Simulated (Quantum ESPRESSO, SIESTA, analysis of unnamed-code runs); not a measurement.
# CaF2 (Fm-3m):H_F, a ladder of methods on one cell (SIESTA), part 2 of 3

Question: at which Fermi levels does H_F in CaF2 (Fm-3m) change its charge, and how much of the answer depends on the k-points? The model is a cell of 81 host atoms with 1 F taken out and 1 H put in.

SIESTA 5.4.2; SIESTA numerical-orbital DFT, PBEsol, DZP basis, PseudoDojo 0.4.1 potentials converted to PSML; charged supercells in a uniform background, point-charge correction with alignment at far sites.

So far. Step 2 (Band edges): The gap at this level is 6.52 eV.

### Step 3. Relaxing each charge state

Level of this step: SIESTA numerical-orbital DFT, PBEsol, DZP basis, PseudoDojo 0.4.1 potentials converted to PSML; relaxation of all atoms of a defect supercell at fixed charge in a uniform background (SIESTA).

Each state starts from the atoms near the defect displaced at random, so that no symmetry of the ideal site is imposed. An odd electron count needs spin polarisation, and the total moment is held fixed to keep the state apart from its neighbours in spin. Charge −1 is shown in full.

defect.fdf reads:

```
SystemName                      Ca27HF53
SystemLabel                     defect
NumberOfSpecies                 3
NumberOfAtoms                   81
%block ChemicalSpeciesLabel
  1   20 Ca
  2    9 F
  3    1 H
%endblock ChemicalSpeciesLabel
LatticeConstant                 1.0 Ang
%block LatticeVectors
     0.000474000     8.266131000     8.266131000
     8.266131000     0.000474000     8.266131000
     8.266131000     8.266131000     0.000474000
%endblock LatticeVectors
AtomicCoordinatesFormat         Fractional
%block AtomicCoordinatesAndAtomicSpecies
     0.000000000     0.000000000     0.000000000  1
     0.250000423     0.250000423     0.250000423  2
     0.083332910     0.083332910     0.083332910  2
     0.000000000     0.000000000     0.333333333  1
     0.251869963     0.253883068     0.579598283  2
     0.083332910     0.083332910     0.416666243  2
     0.000000000     0.000000000     0.666666667  1
     0.250000423     0.250000423     0.916667090  2
     0.083332910     0.083332910     0.749999577  2
     0.000000000     0.333333333     0.000000000  1
     0.253573434     0.578542052     0.250857203  2
     0.083332910     0.416666243     0.083332910  2
     0.000000000     0.333333333     0.333333333  1
     0.250644985     0.580876620     0.580465709  2
     0.082950995     0.416695944     0.421107284  2
     0.000000000     0.333333333     0.666666667  1
     0.250000423     0.583333757     0.916667090  2
     0.086828579     0.416428819     0.751452879  2
     0.000000000     0.666666667     0.000000000  1
     0.250000423     0.916667090     0.250000423  2
     0.083332910     0.749999577     0.083332910  2
     0.000000000     0.666666667     0.333333333  1
     0.250000423     0.916667090     0.583333757  2
     0.088546922     0.748577541     0.414459051  2
     0.000000000     0.666666667     0.666666667  1
     0.250000423     0.916667090     0.916667090  2
     0.083332910     0.749999577     0.749999577  2
     0.333333333     0.000000000     0.000000000  1
     0.580136253     0.253263824     0.247164425  2
     0.416666243     0.083332910     0.083332910  2
     0.333333333     0.000000000     0.333333333  1
     0.584000293     0.248052432     0.587944961  2
     0.418706468     0.078106468     0.418123280  2
     0.333333333     0.000000000     0.666666667  1
     0.583333757     0.250000423     0.916667090  2
     0.415978510     0.080422709     0.755052513  2
     0.333333333     0.333333333     0.000000000  1
     0.587722768     0.584249376     0.248447509  2
     0.420265448     0.412141748     0.084965683  2
     0.330954725     0.337446205     0.334967402  1
     0.583333757     0.583333757     0.583333757  2
     0.416236783     0.417930055     0.412098224  3
     0.335379277     0.329649453     0.664528408  1
     0.583333757     0.583333757     0.916667090  2
     0.411522088     0.418888487     0.752139613  2
     0.333333333     0.666666667     0.000000000  1
     0.583333757     0.916667090     0.250000423  2
     0.419921947     0.746151457     0.081283141  2
     0.336682625     0.667344276     0.334218288  1
     0.583333757     0.916667090     0.583333757  2
     0.416863981     0.753328726     0.411800405  2
     0.333333333     0.666666667     0.666666667  1
     0.583333757     0.916667090     0.916667090  2
     0.416666243     0.749999577     0.749999577  2
     0.666666667     0.000000000     0.000000000  1
     0.916667090     0.250000423     0.250000423  2
     0.749999577     0.083332910     0.083332910  2
     0.666666667     0.000000000     0.333333333  1
     0.916667090     0.250000423     0.583333757  2
     0.745882511     0.085550439     0.415074620  2
     0.666666667     0.000000000     0.666666667  1
     0.916667090     0.250000423     0.916667090  2
     0.749999577     0.083332910     0.749999577  2
     0.666666667     0.333333333     0.000000000  1
     0.916667090     0.583333757     0.250000423  2
     0.749581880     0.412630275     0.083300735  2
     0.668382721     0.336514856     0.333285219  1
     0.916667090     0.583333757     0.583333757  2
     0.750159434     0.416180648     0.412570413  2
     0.666666667     0.333333333     0.666666667  1
     0.916667090     0.583333757     0.916667090  2
     0.749999577     0.416666243     0.749999577  2
     0.666666667     0.666666667     0.000000000  1
     0.916667090     0.916667090     0.250000423  2
     0.749999577     0.749999577     0.083332910  2
     0.666666667     0.666666667     0.333333333  1
     0.916667090     0.916667090     0.583333757  2
     0.749999577     0.749999577     0.416666243  2
     0.666666667     0.666666667     0.666666667  1
     0.916667090     0.916667090     0.916667090  2
     0.749999577     0.749999577     0.749999577  2
%endblock AtomicCoordinatesAndAtomicSpecies
%block kgrid.MonkhorstPack
    1   0   0  0.25
    0   1   0  0.25
    0   0   1  0.25
%endblock kgrid.MonkhorstPack
XC.Functional                   GGA
XC.Authors                      PBEsol
PAO.BasisSize                   DZP
PAO.EnergyShift                 0.005 Ry
Mesh.Cutoff                     300 Ry
NetCharge                       -1.0
Spin                            polarized
%block DM.InitSpin
    40   0.200
    42   0.200
    43   0.200
    49   0.200
    67   0.200
%endblock DM.InitSpin
Spin.Fix                        true
Spin.Total                      1.0
OccupationFunction              FD
ElectronicTemperature           0.01 eV
MaxSCFIterations                150
SCF.MustConverge                true
SCF.Mixer.Method                Pulay
SCF.Mixer.Weight                0.1
SCF.Mixer.History               10
SCF.DM.Tolerance                3.0e-4
SCF.H.Tolerance                 3.0e-3 eV
WriteForces                     true
Charge.Mulliken                 end
SaveRho                         true
SaveElectrostaticPotential      true
Charge.Hirshfeld                end
Charge.Voronoi                  end
MD.TypeOfRun                    Broyden
MD.Steps                        90
MD.MaxForceTol                  0.04 eV/Ang
MD.MaxDispl                     0.15 Ang
WriteCoorStep                   true
AtomCoorFormatOut               Fractional
```

Command:

```bash
OMP_NUM_THREADS=1 siesta defect.fdf > defect.out
```

Output:

```text
Version         : 5.4.2

                           ***********************
                           *  WELCOME TO SIESTA  *
                           ***********************

[...]
reinit: Reading from file defect.fdf

reinit: -----------------------------------------------------------------------
reinit: System Name: Ca27HF53
reinit: -----------------------------------------------------------------------
reinit: System Label: defect
reinit: -----------------------------------------------------------------------

[...]
initatom: Reading input for the pseudopotentials and atomic orbitals ----------
Species number:   1 Atomic number:   20 Label: Ca
Species number:   2 Atomic number:    9 Label: F
Species number:   3 Atomic number:    1 Label: H

[... pseudopotential checks and orbital generation ...]

prinput: Basis input

PAO.BasisType split

%block ChemicalSpeciesLabel
    1   20 Ca                      # Species index, atomic number, species label
    2    9 F                       # Species index, atomic number, species label
    3    1 H                       # Species index, atomic number, species label
%endblock ChemicalSpeciesLabel

%block PAO.Basis                 # Define Basis set
# WARNING: This information might be incomplete!
Ca                    4                    # Species label, number of l-shells
 n=3   0   1                         # n, l, Nzeta
   3.400
   1.000
 n=4   0   2                         # n, l, Nzeta
   9.113      6.702
   1.000      1.000
 n=3   1   1                         # n, l, Nzeta
   3.897
   1.000
 n=4   1   1                         # n, l, Nzeta
   9.113
   1.000
F                     2                    # Species label, number of l-shells
 n=2   0   2                         # n, l, Nzeta
   3.462      2.100
   1.000      1.000
 n=2   1   2 P   1                   # n, l, Nzeta, Polarization, NzetaPol
   4.300      2.583
   1.000      1.000
H                     1                    # Species label, number of l-shells
 n=1   0   2 P   1                   # n, l, Nzeta, Polarization, NzetaPol
   5.796      3.744
   1.000      1.000
%endblock PAO.Basis

prinput: ----------------------------------------------------------------------

coor:   Atomic-coordinates input format  =     Fractional

[...]
siesta: System type = bulk

initatomlists: Number of atoms, orbitals, and projectors:     81   937  1180

[... echo of the settings ...]

siesta: k-grid: Number of k-points = 1
siesta: k-points from Monkhorst-Pack grid
siesta: k-cutoff (effective) =     5.845 Ang
siesta: k-point supercell and displacements
siesta: k-grid:     1     0     0      0.250
siesta: k-grid:     0     1     0      0.250
siesta: k-grid:     0     0     1      0.250

diag: Algorithm                                     = D&C
diag: Absolute tolerance                            =  0.100E-15
diag: Orthogonalization factor                      =  0.100E-05

superc: Internal auxiliary supercell:     3 x     3 x     3  =      27
superc: Number of atoms, orbitals, and projectors:   2187  25299  31860

                     ====================================
                        Begin Broyden opt. move =      0
                     ====================================

[...]
superc: Internal auxiliary supercell:     3 x     3 x     3  =      27
superc: Number of atoms, orbitals, and projectors:   2187  25299  31860

outcell: Unit cell vectors (Ang):
        0.000474    8.266131    8.266131
        8.266131    0.000474    8.266131
        8.266131    8.266131    0.000474

outcell: Cell vector modules (Ang)   :   11.690075   11.690075   11.690075
outcell: Cell angles (23,13,12) (deg):     59.9962     59.9962     59.9962
outcell: Cell volume (Ang**3)        :   1129.5345
[...]
Initializing Density Matrix...

[...]
DM filled with atomic data (user-defined):
Note: For starting DM, Qtot, Tr[D*S] =        643.00000000        642.00000000

InitMesh: MESH = 100 x 100 x 100 = 1000000
InitMesh: Mesh cutoff (required, used) =   300.000   303.343 Ry

[...]
iscf     Eharris(eV)        E_KS(eV)     FreeEng(eV)     dDmax     Ef_up Ef_dn(eV) dHmax(eV)
   scf:    1   -63849.442392   -63939.205599   -63939.205599  1.364971 -3.129631 -8.515639  5.930092
[...]
scf:    2   -63751.429216   -63900.139760   -63900.139760  0.959733 -1.953251 -6.327302  8.858939
[...]
scf:    3   -63993.467298   -63967.494652   -63967.494652  0.603797 -2.845959 -7.995709  1.531879
[...]
scf:    4   -63966.206599   -63967.061200   -63967.061200  0.120964 -2.814322 -7.158455  0.812726
[...]
scf:    5   -63967.900987   -63967.720106   -63967.720106  0.048708 -2.579596 -7.466815  0.381082
[...]
scf:    6   -63967.711496   -63967.723082   -63967.723082  0.011813 -2.583757 -7.471651  0.087891
[...]
scf:    7   -63967.718233   -63967.725505   -63967.725505  0.007587 -2.585194 -7.472833  0.064352
[...]
scf:    8   -63967.726975   -63967.726255   -63967.726255  0.000358 -2.583692 -7.471304  0.055925
[...]
scf:    9   -63967.729728   -63967.728612   -63967.728612  0.004208 -2.568906 -7.456165  0.005772
[...]
scf:   10   -63967.728354   -63967.728505   -63967.728505  0.000439 -2.569609 -7.456866  0.012011
[...]
scf:    3   -63967.931143   -63967.931080   -63967.931080  0.000704 -2.568176 -7.448490  0.002574
[...]
scf:    4   -63967.931085   -63967.931083   -63967.931083  0.000133 -2.568625 -7.448971  0.000431
     spin moment: {S} , |S| = {        0.0        0.0    1.00000 }     1.00000

SCF Convergence by DM+H criterion
[...]
SCF cycle converged after 4 iterations

[...]
siesta: E_KS(eV) =           -63967.9311

siesta: Atomic forces (eV/Ang):
     1   -0.004083   -0.000918    0.004023
     2   -0.016426   -0.003398   -0.001505
     3   -0.000631    0.000781    0.004140
     4   -0.005476    0.008492    0.005413
     5    0.004584   -0.013799   -0.007860
     6    0.000179    0.002201   -0.004814
     7   -0.000005    0.004800   -0.001797
     8    0.004574   -0.015225    0.008745
     9   -0.001802    0.004266   -0.008955
    10   -0.004898   -0.006101    0.003399
[...]
77    0.010326    0.014967    0.003739
    78   -0.003493   -0.002419   -0.006607
    79   -0.002902    0.005521    0.000306
    80   -0.000989   -0.004589   -0.003803
    81   -0.000270   -0.004126   -0.002677
   Tot   -0.016048   -0.000947    0.004399
   Max    0.024475
   Res    0.006982    sqrt( Sum f_i^2 / 3N )
   Max    0.024475    constrained

Stress tensor Voigt[x,y,z,yz,xz,xy] (kbar):       -1.88       -1.90       -1.92       -0.26       -0.30       -0.26
[...]
outcoor: Relaxed atomic coordinates (fractional):
    0.00012345   -0.00022270    0.00008050   1       1  Ca
    0.24955723    0.24998693    0.25023099   2       2  F
    0.08334601    0.08305773    0.08340714   2       3  F
   -0.00008658    0.00003212    0.33330817   1       4  Ca
    0.25146509    0.25038009    0.58279841   2       5  F
    0.08330276    0.08335553    0.41646657   2       6  F
    0.00003059    0.00006610    0.66647238   1       7  Ca
    0.25019542    0.24904969    0.91739857   2       8  F
    0.08388399    0.08374845    0.74954029   2       9  F
    0.00029563    0.33301428    0.00017609   1      10  Ca
    0.25128301    0.58237121    0.25029577   2      11  F
    0.08331756    0.41644688    0.08352476   2      12  F
   -0.00011739    0.33337167    0.33364908   1      13  Ca
    0.25160527    0.58240546    0.58165223   2      14  F
    0.08343784    0.41653641    0.41707918   2      15  F
    0.00033736    0.33348791    0.66667150   1      16  Ca
[...]
0.00029936    0.66654263   -0.00004591   1      19  Ca
[...]
0.00050458    0.66650607    0.33356448   1      22  Ca
[...]
0.00075194    0.66644204    0.66620965   1      25  Ca
[...]
0.33362566   -0.00054417    0.00018582   1      28  Ca
[...]
0.41799936    0.41677086    0.41542032   3      42  H
[...]
0.66840088    0.33294138    0.33260904   1      67  Ca
[...]
0.66649807    0.33357088    0.66651482   1      70  Ca
[...]
0.66743999    0.66620072   -0.00048253   1      73  Ca
[...]
0.75040229    0.74980985    0.08313986   2      75  F
    0.66711883    0.66677956    0.33310346   1      76  Ca
    0.91663261    0.91655108    0.58281103   2      77  F
    0.75031216    0.75000795    0.41670671   2      78  F
    0.66676115    0.66660860    0.66647342   1      79  Ca
    0.91714224    0.91661604    0.91645402   2      80  F
    0.75045799    0.74976172    0.74977351   2      81  F

[...]
siesta: Final energy (eV):
siesta:  Band Struct. =  -13694.340984
siesta:       Kinetic =   33144.397509
siesta:       Hartree =   16617.905083
[...]
siesta:         Exch. =  -12341.610671
siesta:         Corr. =    -904.131820
[...]
siesta:   Exch.-corr. =  -13245.742491
siesta:  Ion-electron =  -66014.549956
siesta:       Ion-ion =  -34469.941228
[...]
siesta:         Total =  -63967.931083
siesta:      Fermi_up =      -2.568625
siesta:      Fermi_dn =      -7.448971

siesta: Stress tensor (static) (eV/Ang**3):
siesta:    -0.001174   -0.000165   -0.000188
siesta:    -0.000165   -0.001188   -0.000160
siesta:    -0.000188   -0.000160   -0.001196

siesta: Cell volume =       1129.534472 Ang**3

siesta: Pressure (static):
siesta:                Solid            Molecule  Units
siesta:           0.00001292          0.00001307  Ry/Bohr**3
siesta:           0.00118587          0.00120038  eV/Ang**3
siesta:           1.89997782          1.92321570  kBar

[...]
mulliken: Qtot =      322.000

[...]
mulliken: Qtot =      321.000

Mulliken Atomic Populations:
Atom #   charge [q] valence [e]      Sz [e]  Species
     1     1.251917    8.748083    0.040644  Ca
     2    -0.645772    7.645772   -0.001162  F
     3    -0.645573    7.645573   -0.000757  F
     4     1.253598    8.746402    0.041344  Ca
     5    -0.636886    7.636886   -0.000173  F
     6    -0.645125    7.645125   -0.000991  F
     7     1.250151    8.749849    0.042546  Ca
     8    -0.646687    7.646687   -0.000867  F
     9    -0.644527    7.644527   -0.001059  F
    10     1.253789    8.746211    0.041361  Ca
    11    -0.636882    7.636882   -0.000159  F
    12    -0.645186    7.645186   -0.000983  F
    13     1.250822    8.749178    0.043884  Ca
    14    -0.636989    7.636989   -0.000197  F
    15    -0.645962    7.645962   -0.000904  F
    16     1.251126    8.748874    0.038022  Ca
[...]
19     1.250747    8.749253    0.042229  Ca
[...]
22     1.251543    8.748457    0.037763  Ca
[...]
25     1.252491    8.747509    0.036572  Ca
[...]
28     1.254239    8.745761    0.041340  Ca
[...]
42    -0.897523    1.897523    0.009727  H
[...]
67     1.322001    8.677999    0.025715  Ca
[...]
70     1.250184    8.749816    0.039026  Ca
[...]
73     1.253017    8.746983    0.036321  Ca
[...]
75    -0.644793    7.644793   -0.001027  F
    76     1.249879    8.750121    0.039171  Ca
    77    -0.645390    7.645390   -0.000898  F
    78    -0.644717    7.644717   -0.001103  F
    79     1.246416    8.753584    0.054362  Ca
    80    -0.643594    7.643594   -0.001124  F
    81    -0.645103    7.645103   -0.000869  F
 Total    -1.000000                1.000000

[...]
Job completed
```

Hardware: 1 MPI rank of Arm Neoverse V1, shared host.

The steps and moves of this run count from the displaced start.

Relaxation path:

```
step  energy less that of the first step (eV)  largest force (eV/Å)
   0                                   0.0000                0.7739
   1                                  -0.0695                0.5604
   2                                  -0.1742                0.1412
   3                                  -0.1936                0.0884
   4                                  -0.1976                0.0680
   5                                  -0.2025                0.0319
```

The atoms that moved most (Å):

```
atom      dx      dy      dz  length
Ca40  -0.058  -0.001  -0.024   0.063
Ca43   0.054   0.014   0.006   0.056
 F32  -0.021  -0.049   0.009   0.054
 F39   0.017  -0.045   0.004   0.049
 F69   0.035   0.033   0.003   0.048
 F33   0.030  -0.029   0.022   0.047
 F29   0.003   0.047  -0.002   0.047
Ca67  -0.035  -0.005  -0.029   0.046
```

Neighbours of H42 at the end:

```
atom  distance (Å)
Ca67         2.390
Ca49         2.399
Ca40         2.404
Ca43         2.413
 F29         2.739
 F11         2.743
 F14         2.743
 F38         2.747
 F32         2.749
  F5         2.752
```

Energies on the run's own zero. States near gap, by row:

```
spin  k  band  energy (eV)  filled by count
  up  0   318       -9.846                1
  up  0   319       -9.846                1
  up  0   320       -9.846                1
  up  0   321       -7.743                1
  up  0   322       -3.014                1
  up  0   323       -1.811                0
  up  0   324       -1.269                0
  up  0   325       -1.267                0
  up  0   326       -1.036                0
down  0   317       -9.877                1
down  0   318       -9.843                1
down  0   319       -9.842                1
down  0   320       -9.842                1
down  0   321       -7.712                1
down  0   322       -2.943                0
down  0   323       -1.744                0
down  0   324       -1.213                0
down  0   325       -1.211                0
```

Spin density in the ac plane at fractional y = 0.417, through the centre, with atoms of F and H within 0.45 Å of it.

Ten even steps from '0' (-0.02 × 1e-2 e/Å³) to '9' (1.52 × 1e-2 e/Å³), each cell a mean:
```
000000000000000000000000000000000
000111111000011111110000011111000
000111111100001111111000011111100
000001111100000111111000001111110
000000111100000001111000000011100
013200000000022000111000210001110
000000000000000000000000110000000
000000000000000000000000000000000
000000000000000000000000000000000
000000000000000000100000111111100
000000000000000000010000011111110
000000000000000000000000001111110
000000000000221000000000000011110
012100000001399200000000120001110
001100000000158410000000010000000
000000000000001100000000000000000
000000000000000000000000000000000
001111110000000000000000001111100
001111111000000000000000001111110
000011111100000000000000000111110
000001111100000000000000000011110
002200011100021000000000120001110
000100000000012000000000121000000
000000000000000000000000000000000
```
Columns run along a (11.7 Å), rows up along c (11.7 Å). Atoms in or near the plane, at fractional coordinates: F at (0.08, 0.08), F at (0.08, 0.42), F at (0.08, 0.75), F at (0.42, 0.08), H at (0.42, 0.42), F at (0.42, 0.75), F at (0.75, 0.08), F at (0.75, 0.42), F at (0.75, 0.75).

[end of part 2 of 3]

[Logs are printed without paths, hosts, clocks, repeated set-up lines and the standing remarks that a program may print on its own settings, such as how far it seeks lower states.]

[Hosts, paths, dates, database ids (printed as entryN), source tags and the programs' standing remarks are cut or masked in the printed files.]

[For some hosts the program warned that the k-mesh of the response run may be too coarse for force constants and the static dielectric constant; such warnings are not shown here.]

[Charge tables in the logs are Mulliken or Hirshfeld populations, whose sizes and signs can differ; where basis functions stand at a vacancy, SIESTA counts their charge against the missing atom's valence.]

[In relaxation paths of CP2K, step 0 can be the structure after the first move, since the trajectory file begins there, and the last row can be the final structure solved once more.]

[This study's Quantum ESPRESSO runs used version 7.5.]
